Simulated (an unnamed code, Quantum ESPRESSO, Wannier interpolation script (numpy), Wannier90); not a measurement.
# In in the unnamed code and in Quantum ESPRESSO with Wannier90, part 2 of 2

Aim: run one cell of In through two programs and see how far the Hall conductivities agree.

unnamed code, and Quantum ESPRESSO with Wannier90; PBE, plane waves, spinors with spin–orbit coupling; Wannier interpolation.

So far. Step 4 (Berry-phase sums): On the meshes from coarse to fine the spin Hall component z:xy at 300 K reads -112, -120 and -120 (hbar/e) S/cm. The last step changes it by under 1 %, so at the Fermi energy the sum has settled for this model. Step 5 (Self-consistent run, Quantum ESPRESSO): The run, held to time reversal, converged; its Fermi energy lies at 10.62 eV on this program's zero.

## (9) Sums over the zone

Level of this step: Wannier interpolation of PBE plane-wave DFT on spinors with spin-orbit coupling, PseudoDojo norm-conserving fully relativistic potentials; rigid bands, intrinsic parts (Wannier interpolation script (numpy)).

The same sums are made on Wannier90's model.

A script takes Wannier90's subspace and gauge as they are, with no iterations of its own, and reads the exact spin matrices. Pairs of states closer than 0.02 eV are damped in the spin and orbital sums (the key broadening serves the optics alone). Meshes are rounded to multiples of the Wannier mesh, and the results are averaged over the point group, which imposes its zeros and equalities. 

Contents of berry.in:

```
seed = w
model = wannier90
reduce_mesh = true
fermi_energy = 10.62169
temperature = 300
threads = 2
electrons = 3
meshes = 36 36 36  84 84 84  120 120 120
outer_window = 0.81 23.77
frozen_window = 0.81 12.02
broadening = 0.05
```

Run with:

```
$ python berry.py berry.in
```

The program printed:

```text
Wannier interpolation of Berry-phase quantities

 bands 14, functions 8, k-points 216 (6 6 6), neighbours 10
 states in the outer window: 10 to 12; frozen: 2 to 6
 subspace: Omega_I = 13.8383 A^2 [...]; least singular value of the projections 5.48e-01; [...]; share on the trial orbitals 0.9780
 total spread 21.2115 A^2
   n      centre (A)                     spread (A^2)
   1    0.0000    0.0000    0.0000     1.9544
   2    0.0000    0.0000    0.0000     1.9544
   3    0.0000    0.0000    0.0000     2.9841
   4    0.0000    0.0000    0.0000     2.9841
   5    0.0000    0.0000    0.0000     2.8336
   6    0.0000    0.0000    0.0000     2.8336
[...]
sums are averaged over 32 operations of the point group (16 with time reversal)
 Fermi level of the model for 3 electrons at 300 K: 10.6050 eV (-17 meV from the typed one)
 model ready after 2 s

 anomalous Hall conductivity at the Fermi level (S/cm)
   mesh            T = 0: yz          zx          xy    |  T: yz          zx          xy       seconds   points summed
   36   36   36          0.0         0.0         0.0  |         0.0         0.0         0.0       2.3     46656
   84   84   84          0.0         0.0         0.0  |         0.0         0.0         0.0       2.5     52704
  120  120  120          0.0         0.0         0.0  |         0.0         0.0         0.0       7.0    138456
 mesh 36 36 36: spin Hall z:xy x:yz y:zx    -115.7    -203.7    -198.7; orbital     809.3    1993.3     940.5; Nernst   0.000   0.000   0.000
 mesh 84 84 84: spin Hall z:xy x:yz y:zx    -124.9    -206.8    -201.0; orbital     779.8    2004.6     913.0; Nernst   0.000   0.000   0.000
 mesh 120 120 120: spin Hall z:xy x:yz y:zx    -123.6    -206.8    -201.0; orbital     781.5    2005.3     913.9; Nernst   0.000   0.000   0.000
 largest part removed by the averaging on the shifted mesh 36 36 36 (noise of model and mesh): ahc 0, shc 2, ohc 27

 at the Fermi level, T = 300 K: states below 3.000, density of states 0.405 /eV a cell
[...]
plasma energies xx yy zz (eV):   10.349   10.349   10.310
[...]
spin Hall conductivity ((hbar/e) S/cm); rows current, columns field
   x         0.0        0.0        0.0
             0.0        0.0     -206.8
             0.0      201.0        0.0
   y         0.0        0.0      206.8
             0.0        0.0        0.0
          -201.0        0.0        0.0
   z         0.0     -123.6        0.0
           123.6        0.0        0.0
             0.0        0.0        0.0
 orbital (atom-centred) Hall conductivity ((hbar/e) S/cm); rows current, columns field
   x         0.0        0.0        0.0
             0.0        0.0     2005.3
             0.0     -913.9        0.0
   y         0.0        0.0    -2005.3
             0.0        0.0        0.0
           913.9        0.0        0.0
   z         0.0      781.5        0.0
          -781.5        0.0        0.0
             0.0        0.0        0.0
[...]
done after 14 s
```

Elapsed: 14 s, on 2 threads of Arm Neoverse V2, shared host; peak memory 0.1 GiB; 27 s of CPU time.

The model follows the run's bands within 1.4 eV of the Fermi energy to 29 meV r.m.s. and 58 meV at worst, inside the 50 and 400 meV that were set as limits.

On the meshes from coarse to fine the spin Hall component z:xy at 300 K reads -116, -125 and -124 (hbar/e) S/cm. The last step changes it by about 1 %, so at the Fermi energy the sum has settled for this model.

## (10) The two chains compared

Potentials: norm-conserving in the unnamed code, norm-conserving in Quantum ESPRESSO (the same PseudoDojo files). Cutoffs 760 and 653.1 eV, self-consistent meshes 9×9×9 and 9×9×9, smearing 0.05 and 0.05 eV.

```
                                              quantity  unnamed  Quantum ESPRESSO
                spin Hall conductivity ((hbar/e) S/cm)     -120              -124
miss along the path near the Fermi energy, r.m.s. (eV)  0.02303            0.0288
```

The runs together, line y:zx. Table of spin Hall conductivity, y:zx by shift of the Fermi energy, zero at the neutral filling; values in (hbar/e) S/cm:

```csv
shift of the Fermi energy (eV),unnamed code,Quantum ESPRESSO
-1.50,-5.3,-19.8
-1.35,-20.7,-24.3
-1.20,-29.3,-30.1
-1.05,-53.8,-51.1
-0.95,-89.2,-83.3
-0.80,-185,-179
-0.65,-262,-266
-0.50,-267,-273
-0.35,-279,-282
-0.20,-292,-275
-0.05,-257,-224
0.00,-242,-201
0.05,-222,-175
0.20,-153,-116
0.35,-113,-83
0.50,-91.7,-64.5
0.65,-79.1,-53.9
0.80,-71.2,-47.9
0.95,-66,-44.7
1.05,-63.6,-43.7
1.20,-61,-43.4
1.35,-59.1,-44.3
1.50,-58.2,-46
```

## (11) A check by hand

The volume an atom is 26.14 Å³, and its cube root, d = 2.97 Å, serves as a length scale. One conductance quantum over that length gives (e²/h)/d = 3.874×10⁻⁵ S / 2.97×10⁻⁸ cm = 1304 S/cm. The computed -124 (ħ/e) × S/cm is -0.10 of that. For a sample with a resistivity of 50 μΩ cm (σ = 2×10⁴ S/cm, a value assumed for the example) the spin Hall angle, θ = (2e/ħ) σ_s/σ, would be 2 × -124/20000 = -1.2 %; authors who leave out the factor 2 quote half of that.

## (12) What came out

```json
{"spin Hall conductivity, the unnamed code": "-120 (hbar/e) S/cm", "spin Hall conductivity, Quantum ESPRESSO": "-124 (hbar/e) S/cm"}
```

**Reading.** The spin Hall conductivities, -120 and -124, differ by 3.2 % of the larger. Over the scan the two curves (y:zx) lie furthest apart at a shift of 0.05 eV (-222 against -175), which is 16 % of the larger curve's peak. Both models are summed by one script on like meshes, so this tests the states and the Wannier functions, not the sum. The spin operators differ too: projected for the unnamed code, exact for Quantum ESPRESSO. postw90, at 0 K, on coarse meshes and at the typed Fermi energy, gives a spin Hall component z:xy of -117 on 48×48×48; sums at 0 K on such meshes scatter, so these are rough checks. The orbital Hall values in the logs, 783 and 782, use the same shells but different trial orbitals. Only the intrinsic part is computed; wherever there are carriers, scattering adds side-jump and skew parts of either sign.

[Logs and program files are shortened in this print: banners, set-up blocks, solver, clock and traceback lines can be left out without a mark of their own.]

[Logs are printed without paths, hosts, clocks, repeated set-up lines and the standing remarks that a program may print on its own settings, such as how far it seeks lower states.]

[Hosts, paths, dates, database ids (printed as entryN), source tags and the programs' standing remarks are cut or masked in the printed files.]

[Where a cell is said to come from a database of computed structures, the database is the Materials Project.]

[Lattice constants of own cells that a recipe calls measured were typed without a cited source.]

[This study's Quantum ESPRESSO runs used version 7.5.]
